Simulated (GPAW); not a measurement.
## YB2 (P6/mmm): the B K absorption edge

What does one-electron theory with a core hole give for the B K edge of YB2 (P6/mmm)?

Calculated with GPAW 26.7.0; X-ray absorption from dipole matrix elements to empty bands, plane-wave PAW LDA.

## 1. Starting point

It takes space group P6/mmm (No. 191, hexagonal). The conventional cell has a = 3.304 Å, b = 3.304 Å, c = 3.846 Å, α = 90.00°, β = 90.00°, γ = 120.00°. Nearest to Y lie 12 B at 2.71 Å. Nearest to B lie 3 B at 1.91 Å and 6 Y at 2.71 Å. Farther neighbours are not listed.

## 2. The field without a hole

A plain self-consistent run shows whether there is a gap, which decides the set-up of the core-hole run.

scf.py reads:

```python
import numpy as np
from ase import Atoms
from ase.parallel import parprint, paropen
from gpaw import GPAW, PW, FermiDirac, Mixer, MixerDif, setup_paths
from gpaw.test import gen
setup_paths.insert(0, '.')
gen('B', name='nch1s', xcname='LDA', corehole=(1, 0, 0), write_xml=True)
from gpaw.mpi import world
world.barrier()

atoms = Atoms('YB2',
    cell=[[3.3042, 0, 0],
     [-1.6521, 2.86152114, 0],
     [0, 0, 3.8465]],
    scaled_positions=[[0, 0, 0],
     [0.66666667, 0.33333333, 0.5],
     [0.33333333, 0.66666667, 0.5]],
    pbc=True)
atoms.calc = calc = GPAW(legacy_gpaw=True, mode=PW(430, force_complex_dtype=True), xc='LDA', setups={1: 'nch1s'},
    kpts={'size': (9, 9, 7), 'gamma': True}, occupations=FermiDirac(0.05),
    charge=0, mixer=Mixer(0.1, 5, 50), maxiter=150,
    convergence={'density': 0.0001, 'eigenstates': 1e-6}, txt='scf.txt')
energy = atoms.get_potential_energy() + calc.get_reference_energy()
ef = calc.get_fermi_level()
out = dict(energy=energy, fermi=ef, forces=atoms.get_forces().tolist())
parprint(f'all-electron energy {energy:.4f} eV, Fermi level {ef:.4f} eV')
ev = np.array([[calc.get_eigenvalues(k, s) for k in range(len(calc.get_ibz_k_points()))] for s in range(calc.get_number_of_spins())])
out['homo'], out['lumo'], out['counts'] = ev[ev < ef].max(), ev[ev > ef].min(), sorted(set((ev < ef).sum((0, 2)).tolist()))
out['filled'] = (ev[:, 0] < ef).sum(1).tolist()
import json
with paropen('out.json', 'w') as f:
    json.dump(out, f)
```

Command:

```bash
> OMP_NUM_THREADS=1 mpirun -n 4 gpaw python scf.py
```

Numbers of over 12 decimals in the logs are rounded to 6 here.

What it wrote:

```text
Input parameters:
  convergence: {density: 0.0001,
                eigenstates: 1e-06}
  kpts: {gamma: True,
         size: (9, 9, 7)}
  maxiter: 150
  mixer: {backend: pulay,
          beta: 0.1,
          method: separate,
          nmaxold: 5,
          weight: 50}
  mode: {ecut: 430.0,
         force_complex_dtype: True,
         name: pw}
  occupations: {fixmagmom: False,
                name: fermi-dirac,
                width: 0.05}
  setups: {1: nch1s}

Initialize ...

[... PAW data sets ...]

Reference energy: -93313.114994  # eV

Spin-paired calculation

[... convergence settings ...]
Symmetries present (total): 12
  [... symmetry matrices ...]

567 k-points: 9 x 9 x 7 Monkhorst-Pack grid
48 k-points in the irreducible part of the Brillouin zone
       k-points in crystal coordinates                weights
   0:     0.00000000    0.00000000    0.00000000          1/567
   1:     0.00000000    0.00000000    0.14285714          2/567
   2:     0.00000000    0.00000000    0.28571429          2/567
   3:     0.00000000    0.00000000    0.42857143          2/567
   4:     0.11111111    0.00000000    0.00000000          6/567
   5:     0.11111111    0.00000000    0.14285714         12/567
   6:     0.11111111    0.00000000    0.28571429         12/567
   7:     0.11111111    0.00000000    0.42857143         12/567
   8:     0.22222222   -0.11111111    0.00000000          6/567
   9:     0.22222222   -0.11111111    0.14285714         12/567
          ...
  47:     0.44444444    0.44444444    0.42857143         12/567

Wave functions: Plane wave expansion
  Cutoff energy: 430.000 eV
  Number of coefficients (min, max): 718, 757
  Pulay-stress correction: 0.000000 eV/Ang^3 (de/decut=0.000000)
  Using FFTW library
  Wavefunction extrapolation:
    Improved wavefunction reuse through dual PAW basis

Occupation numbers: Fermi-Dirac:
  width: 0.0500  # eV

Eigensolver
   Davidson(niter=2)

Densities:
  Coarse grid: 16*16*20 grid
  Fine grid: 32*32*40 grid
  Total Charge: 0.000000

Density mixing:
  Method: separate
  Backend: pulay
  Linear mixing parameter: 0.1
  old densities: 5
  Width of damping distribution: 1.1
  Damping of long wavelength oscillations: 50

[... Hamiltonian set-up ...]
Number of atoms: 3
Number of atomic orbitals: 21
Number of bands in calculation: 15
Number of valence electrons: 17
Bands to converge: occupied

... initialized

Initializing position-dependent things.

Density initialized from atomic densities
Creating initial wave functions:
  15 bands from LCAO basis set

         B  B

       Y

Atomic positions and initial magnetic moments

Positions:
   0 Y      0.000000    0.000000    0.000000    ( 0.0000,  0.0000,  0.0000)
   1 B      1.652100    0.953840    1.923250    ( 0.0000,  0.0000,  0.0000)
   2 B     -0.000000    1.907681    1.923250    ( 0.0000,  0.0000,  0.0000)

Unit cell:
           periodic     x           y           z      points  spacing
  1. axis:    yes    3.304200    0.000000    0.000000    16     0.1788
  2. axis:    yes   -1.652100    2.861521    0.000000    16     0.1788
  3. axis:    yes    0.000000    0.000000    3.846500    20     0.1923

  Lengths:   3.304200   3.304200   3.846500
  Angles:   90.000000  90.000000 120.000000

Effective grid spacing dv^(1/3) = 0.1922

iter:   1   -23.003343
iter:   2   -22.561623   -1.51  -1.03
iter:   3   -22.026032   -1.01  -1.14
iter:   4   -22.026705   -2.62  -1.62
iter:   5   -22.035629   -2.70  -1.64
iter:   6   -22.032985   -2.95  -2.25
iter:   7   -22.032158c  -3.57  -2.46
iter:   8   -22.031634c  -4.70  -2.77
iter:   9   -22.031633c  -4.77  -3.56
iter:  10   -22.031612c  -5.67  -3.35
iter:  11   -22.031612c  -7.19c -4.43c

Converged after 11 iterations.

Dipole moment: (0.000000, -0.000000, -0.000000) |e|*Ang

Energy contributions relative to reference atoms: (reference = -93313.114994)

Kinetic:        +13.664848
Potential:      -11.311013
External:        +0.000000
XC:             -24.126115
Entropy (-ST):   -0.008843
Local:           -0.254910
SIC:             +0.000000
--------------------------
Free energy:    -22.036034
Extrapolated:   -22.031612

Showing only first 2 kpts
 Kpt  Band  Eigenvalues  Occupancy
  0     6      8.08202    2.00000
  0     7      8.08202    2.00000
  0     8      8.15067    1.99999
  0     9     14.11318    0.00000

  1     6      8.22210    1.99995
  1     7      8.22210    1.99995
  1     8      9.34407    0.00001
  1     9     13.14334    0.00000

Fermi level: 8.75280

No gap
No difference between direct/indirect transitions

Forces in eV/Ang:
  0 Y    -0.00000   -0.00000    0.00000
  1 B     0.00000    0.00000    0.00000
  2 B    -0.00000   -0.00000    0.00000
Scalar-relativistic atomic LDA calculation for B (Boron, Z=5)
Core hole in 1s state (1s occupation: 2.0)
300 radial gridpoints.
|------------------------------------------------|
|------------------------------------------------|
[... the atom generator's iteration count ...]

Energy contributions:
-------------------------
Kinetic:      +24.180604
XC:            -3.523894
Potential:    -45.007336
-------------------------
Total:        -24.350626

state      eigenvalue         ekin         rmax
-----------------------------------------------
1s^2.0 :    -6.565858    10.670813        0.212
2s^2.0 :    -0.344821     1.048488        1.518
2p^1.0 :    -0.136481     0.742001        1.561
-----------------------------------------------
(units: Bohr and Hartree)

Generating PAW setup
Kinetic energy of the core from tauc = 21.348427
Cutoffs:
rc(s)=1.200
rc(p)=1.200
rc(d)=1.200
rc(vbar)=1.080
rc(comp)=1.200
rc(nct)=1.200

Kinetic energy of the core states: 21.341627
Charge: 0.0
Core electrons: 2.0
Valence electrons: 3.0
Pseudo-core charge: 0.117059
Shape function alpha=6.944
Pseudo-electron charge 3.110279
state    eigenvalue         norm
--------------------------------
2s(2) :    -0.344821     1.005361
*s    :     0.655179
2p(1) :    -0.136481     0.982498
*p    :     0.863519
*d    :     0.000000
--------------------------------

Diagonalizing with gridspacing h=0.050

state   all-electron     PAW
-------------------------------
2s:      -0.344821    -0.345234
2p:      -0.136481    -0.136840
*d:                    0.041809
*f:                    0.072211
-------------------------------
all-electron energy -93335.1466 eV, Fermi level 8.7528 eV
```

Wall time 5.2 s (4 MPI ranks of Intel Xeon Platinum 8375C at 2.90GHz (Ice Lake), shared host); peak memory 0.18 GiB; 19 s of CPU time.

The mesh shows no gap, so the system is treated as a metal and the core electron is put at the Fermi level (neutral cell).

## 3. Spectrum without a core hole, B atom 2

This cheap baseline ignores the attraction of the hole: it shows the absorber's empty states as they are in the ground state. The data set with a hole of occupation 0 only carries the core orbital.

The absorber has 3 B at 1.91 Å (trigonal planar, site symmetry -6m2).

xas.py reads:

```python
import numpy as np
from ase import Atoms
from ase.parallel import parprint, paropen
from gpaw import GPAW, PW, FermiDirac, Mixer, MixerDif, setup_paths
from gpaw.test import gen
setup_paths.insert(0, '.')
gen('B', name='nch1s', xcname='LDA', corehole=(1, 0, 0), write_xml=True)
from gpaw.mpi import world
world.barrier()

atoms = Atoms('YB2',
    cell=[[3.3042, 0, 0],
     [-1.6521, 2.86152114, 0],
     [0, 0, 3.8465]],
    scaled_positions=[[0, 0, 0],
     [0.66666667, 0.33333333, 0.5],
     [0.33333333, 0.66666667, 0.5]],
    pbc=True)
atoms.calc = calc = GPAW(legacy_gpaw=True, mode=PW(430, force_complex_dtype=True), xc='LDA', setups={1: 'nch1s'},
    kpts={'size': (12, 12, 9), 'gamma': True}, occupations=FermiDirac(0.1),
    charge=0, mixer=Mixer(0.1, 5, 50), maxiter=150,
    convergence={'density': 0.0001, 'eigenstates': 1e-6}, txt='scf.txt')
energy = atoms.get_potential_energy() + calc.get_reference_energy()
ef = calc.get_fermi_level()
out = dict(energy=energy, fermi=ef, forces=atoms.get_forces().tolist())
parprint(f'all-electron energy {energy:.4f} eV, Fermi level {ef:.4f} eV')
ev = np.array([[calc.get_eigenvalues(k, s) for k in range(len(calc.get_ibz_k_points()))] for s in range(calc.get_number_of_spins())])
out['homo'], out['lumo'], out['counts'] = ev[ev < ef].max(), ev[ev > ef].min(), sorted(set((ev < ef).sum((0, 2)).tolist()))
out['filled'] = (ev[:, 0] < ef).sum(1).tolist()

from ase.units import Ha
from gpaw.xas import dipole_matrix_elements
nb = int(calc.get_number_of_electrons() / 2) + 30
top = nb
nscf = calc.fixed_density(kpts={'size': (11, 11, 8), 'gamma': True},
    convergence={'eigenstates': 1.0}, txt='nscf.txt')
nscf.diagonalize_full_hamiltonian(nbands=nb)
cell = atoms.cell.array
ops = [cell.T @ U.T @ np.linalg.inv(cell.T) for U in nscf.wfs.kd.symmetry.op_scc]
E = np.arange(-25, 34, 0.1)
fwhm = np.interp(E, [4, 25], [0.9, 3.5])
Y, X, zero, highest = 0, 0, 1e9, 1e9
for spin in range(nscf.get_number_of_spins()):
    wfs = nscf.wfs
    mine = wfs.bd.get_slice()  # this rank's bands
    A = dipole_matrix_elements(wfs.setups[1])
    eps = np.zeros((wfs.kd.nibzkpts, nb))
    d = np.zeros((3, A.shape[1], wfs.kd.nibzkpts, nb), complex)
    for kpt in wfs.kpt_u:
        if kpt.s == spin and 1 in kpt.P_ani:
            eps[kpt.k, mine] = kpt.eps_n * Ha
            d[:, :, kpt.k, mine] = (kpt.weight * wfs.nspins / 2) ** 0.5 * np.inner(A, kpt.P_ani[1])
    world.sum(eps)
    world.sum(d)
    T = np.einsum('amkn,bmkn->abkn', d, d.conj()).real
    T = sum(np.einsum('ai,ijkn,bj->abkn', R, T, R) for R in ops) / len(ops)
    empty = eps > ef
    zero, highest = min(zero, eps[empty].min()), min(highest, eps[:, top - 1].min())
    lines = [(eps, T, empty)] if spin == 0 else lines + [(eps, T, empty)]
for eps, T, empty in lines:
    f = np.einsum('aakn->akn', T).reshape(3, -1)
    x = eps.ravel() - zero
    w = np.interp(x, E, fwhm) / 2.35482
    g = np.exp(-0.5 * ((E[:, None] - x) / w) ** 2) / (w * (2 * np.pi) ** 0.5)
    Y = Y + (f * empty.ravel()) @ g.T
    X = X + (f * ~empty.ravel()) @ g.T
out.update(E=E.round(2).tolist(), xas=Y.tolist(), xes=X.tolist(), zero=zero, valid=highest - zero, nk=len(eps), nb=nb)
for i in range(0, len(E), 10):
    parprint(f'{E[i]:7.2f}', *(f'{v:10.3e}' for v in Y[:, i]))
import json
with paropen('out.json', 'w') as f:
    json.dump(out, f)
```

Command:

```bash
> OMP_NUM_THREADS=1 mpirun -n 4 gpaw python xas.py
```

What it wrote:

```text
Input parameters:
  convergence: {density: 0.0001,
                eigenstates: 1e-06}
  kpts: {gamma: True,
         size: (12, 12, 9)}
  maxiter: 150
  mixer: {backend: pulay,
          beta: 0.1,
          method: separate,
          nmaxold: 5,
          weight: 50}
  mode: {ecut: 430.0,
         force_complex_dtype: True,
         name: pw}
  occupations: {fixmagmom: False,
                name: fermi-dirac,
[...]
*p    :     0.863519
*d    :     0.000000
--------------------------------

Diagonalizing with gridspacing h=0.050

state   all-electron     PAW
-------------------------------
2s:      -0.344821    -0.345234
2p:      -0.136481    -0.136840
*d:                    0.041809
*f:                    0.072211
-------------------------------
all-electron energy -93335.1440 eV, Fermi level 8.7842 eV
[...]
32.00  2.745e-04  2.745e-04  4.385e-04
  33.00  2.729e-04  2.729e-04  4.323e-04
[key lines of the parts left out:]
Converged after 11 iterations.
Dipole moment: (0.000000, -0.000000, -0.000000) |e|*Ang
Free energy:    -22.045019
Fermi level: 8.78424
```

Elapsed: 19 s, on 4 MPI ranks; peak memory 0.26 GiB.

The B K spectrum, B atom 2, no core hole (energy from the lowest empty level; intensity scaled to a mean of 1 over the first 20 eV; polarised curves are means over the symmetry-equivalent atoms):

| E (eV) | isotropic | ε ⊥ c | ε ∥ c |
| --- | --- | --- | --- |
| -2.00 | 0.00 | 0.00 | 0.00 |
| -1.25 | 0.00 | 0.00 | 0.00 |
| -0.50 | 0.05 | 0.03 | 0.10 |
| 0.25 | 0.27 | 0.16 | 0.50 |
| 1.00 | 0.19 | 0.10 | 0.38 |
| 1.75 | 0.17 | 0.09 | 0.33 |
| 2.50 | 0.48 | 0.27 | 0.89 |
| 3.25 | 0.58 | 0.45 | 0.85 |
| 4.00 | 0.52 | 0.52 | 0.50 |
| 4.75 | 0.58 | 0.61 | 0.51 |
| 5.50 | 0.68 | 0.67 | 0.69 |
| 6.25 | 0.81 | 0.78 | 0.88 |
| 7.00 | 1.14 | 0.95 | 1.53 |
| 7.75 | 1.41 | 1.02 | 2.20 |
| 8.50 | 1.43 | 0.97 | 2.34 |
| 9.25 | 1.42 | 1.12 | 2.03 |
| 10.00 | 1.44 | 1.46 | 1.40 |
| 10.75 | 1.67 | 1.85 | 1.30 |
| 11.50 | 1.87 | 2.11 | 1.40 |
| 12.25 | 1.80 | 2.05 | 1.29 |
| 13.00 | 1.58 | 1.89 | 0.94 |
| 13.75 | 1.45 | 1.86 | 0.64 |
| 14.50 | 1.40 | 1.85 | 0.52 |
| 15.25 | 1.35 | 1.77 | 0.50 |
| 16.00 | 1.20 | 1.54 | 0.54 |
| 16.75 | 0.96 | 1.16 | 0.56 |
| 17.50 | 0.73 | 0.81 | 0.58 |
| 18.25 | 0.58 | 0.57 | 0.61 |
| 19.00 | 0.50 | 0.43 | 0.64 |
| 19.75 | 0.47 | 0.38 | 0.67 |
| 20.50 | 0.49 | 0.38 | 0.70 |
| 21.25 | 0.54 | 0.43 | 0.76 |
| 22.00 | 0.64 | 0.52 | 0.86 |
| 22.75 | 0.75 | 0.63 | 0.98 |
| 23.50 | 0.84 | 0.72 | 1.07 |
| 24.25 | 0.89 | 0.78 | 1.10 |
| 25.00 | 0.88 | 0.79 | 1.06 |
| 25.75 | 0.82 | 0.75 | 0.96 |
| 26.50 | 0.73 | 0.69 | 0.81 |
| 27.25 | 0.65 | 0.64 | 0.67 |
| 28.00 | 0.61 | 0.63 | 0.58 |
| 28.75 | 0.61 | 0.64 | 0.54 |
| 29.50 | 0.62 | 0.65 | 0.57 |
| 30.25 | 0.62 | 0.62 | 0.64 |
| 31.00 | 0.61 | 0.56 | 0.71 |
| 31.75 | 0.59 | 0.50 | 0.77 |

Main maxima below 24 eV (height): 0.4 eV (0.28), 3.0 eV (0.60) and 11.7 eV (1.88). A K edge sees empty p states on the absorber.

The same matrix elements for filled bands give the B K emission of B atom 2 (ground-state approximation; energy from the lowest empty level, largest value 1):

| E (eV) | emission |
| --- | --- |
| -24.00 | 0.00 |
| -23.25 | 0.00 |
| -22.50 | 0.00 |
| -21.75 | 0.00 |
| -21.00 | 0.01 |
| -20.25 | 0.00 |
| -19.50 | 0.00 |
| -18.75 | 0.00 |
| -18.00 | 0.00 |
| -17.25 | 0.00 |
| -16.50 | 0.00 |
| -15.75 | 0.00 |
| -15.00 | 0.00 |
| -14.25 | 0.00 |
| -13.50 | 0.00 |
| -12.75 | 0.00 |
| -12.00 | 0.00 |
| -11.25 | 0.00 |
| -10.50 | 0.00 |
| -9.75 | 0.01 |
| -9.00 | 0.02 |
| -8.25 | 0.06 |
| -7.50 | 0.07 |
| -6.75 | 0.06 |
| -6.00 | 0.14 |
| -5.25 | 0.18 |
| -4.50 | 0.21 |
| -3.75 | 0.34 |
| -3.00 | 0.59 |
| -2.25 | 0.84 |
| -1.50 | 0.95 |
| -0.75 | 0.62 |
| 0.00 | 0.19 |
| 0.75 | 0.01 |
| 1.50 | 0.00 |
| 2.25 | 0.00 |
| 3.00 | 0.00 |

Emission maxima: -1.8 eV (1.00).

## 4. Reference energy of the supercell

The photon energy needs a difference of total energies, so the cell and mesh of the coming hole run are first run without a hole.

scf.py: that of step 2 with these lines changed.

```diff
@@ -10,12 +10,27 @@
 
-atoms = Atoms('YB2',
-    cell=[[3.3042, 0, 0],
-     [-1.6521, 2.86152114, 0],
-     [0, 0, 3.8465]],
+atoms = Atoms('Y6B12',
+    cell=[[-4.9563, 2.86152114, 0],
+     [-4.9563, -2.86152114, 0],
+     [0, 0, 7.693]],
     scaled_positions=[[0, 0, 0],
-     [0.66666667, 0.33333333, 0.5],
-     [0.33333333, 0.66666667, 0.5]],
+     [0.33333333, 0.33333333, 0],
+     [0, 0, 0.5],
+     [0.66666667, 0.66666667, 0],
+     [0.33333333, 0.33333333, 0.5],
+     [0.66666667, 0.66666667, 0.5],
+     [0, 0.66666667, 0.25],
+     [0.33333333, 0, 0.25],
+     [0, 0.66666667, 0.75],
+     [0.66666667, 0.33333333, 0.25],
+     [0.33333333, 0, 0.75],
+     [0.66666667, 0.33333333, 0.75],
+     [0.33333333, 0.66666667, 0.25],
+     [0.66666667, 0, 0.25],
+     [0.33333333, 0.66666667, 0.75],
+     [0, 0.33333333, 0.25],
+     [0.66666667, 0, 0.75],
+     [0, 0.33333333, 0.75]],
     pbc=True)
-atoms.calc = calc = GPAW(legacy_gpaw=True, mode=PW(430, force_complex_dtype=True), xc='LDA', setups={1: 'nch1s'},
-    kpts={'size': (9, 9, 7), 'gamma': True}, occupations=FermiDirac(0.05),
+atoms.calc = calc = GPAW(legacy_gpaw=True, mode=PW(430, force_complex_dtype=True), xc='LDA', setups={6: 'nch1s'},
+    kpts={'size': (5, 5, 3), 'gamma': True}, occupations=FermiDirac(0.1),
     charge=0, mixer=Mixer(0.1, 5, 50), maxiter=150,
```

Command:

```bash
> OMP_NUM_THREADS=1 mpirun -n 4 gpaw python scf.py
```

What it wrote:

```text
Input parameters:
  convergence: {density: 0.0001,
                eigenstates: 1e-06}
  kpts: {gamma: True,
         size: (5, 5, 3)}
  maxiter: 150
  mixer: {backend: pulay,
          beta: 0.1,
          method: separate,
          nmaxold: 5,
          weight: 50}
  mode: {ecut: 430.0,
         force_complex_dtype: True,
         name: pw}
  occupations: {fixmagmom: False,
                name: fermi-dirac,
[...]
2s(2) :    -0.344821     1.005361
*s    :     0.655179
2p(1) :    -0.136481     0.982498
*p    :     0.863519
*d    :     0.000000
--------------------------------

Diagonalizing with gridspacing h=0.050

state   all-electron     PAW
-------------------------------
2s:      -0.344821    -0.345234
2p:      -0.136481    -0.136840
*d:                    0.041809
*f:                    0.072211
-------------------------------
all-electron energy -560010.8525 eV, Fermi level 8.7651 eV
[key lines of the parts left out:]
Converged after 13 iterations.
Dipole moment: (0.000000, 0.000000, -0.000000) |e|*Ang
Free energy:   -132.274744
Fermi level: 8.76514
```

Run time: 58 s. Hardware: 4 MPI ranks; peak memory 0.37 GiB; 3.9 min of CPU time.

Reference energy: -560010.853 eV with the cores included.

(Continued in part 2 of 3.)

[Banner, clock and machine lines of the logs are left out without a mark of their own.]

[Logs are printed without paths, hosts, clocks, repeated set-up lines and the standing remarks that a program may print on its own settings, such as how far it seeks lower states.]

[Hosts, paths, dates, database ids (printed as entryN), source tags and the programs' standing remarks are cut or masked in the printed files.]

[Lists of maxima count a maximum above −3 eV only where it reaches 4 % of the highest in the window and stands out from its surroundings by 2 % of it (1.5 % where it reaches 55 %); shoulders and weaker maxima are passed over, and of the rest the first, up to two pre-edge ones and the few strongest are named.]
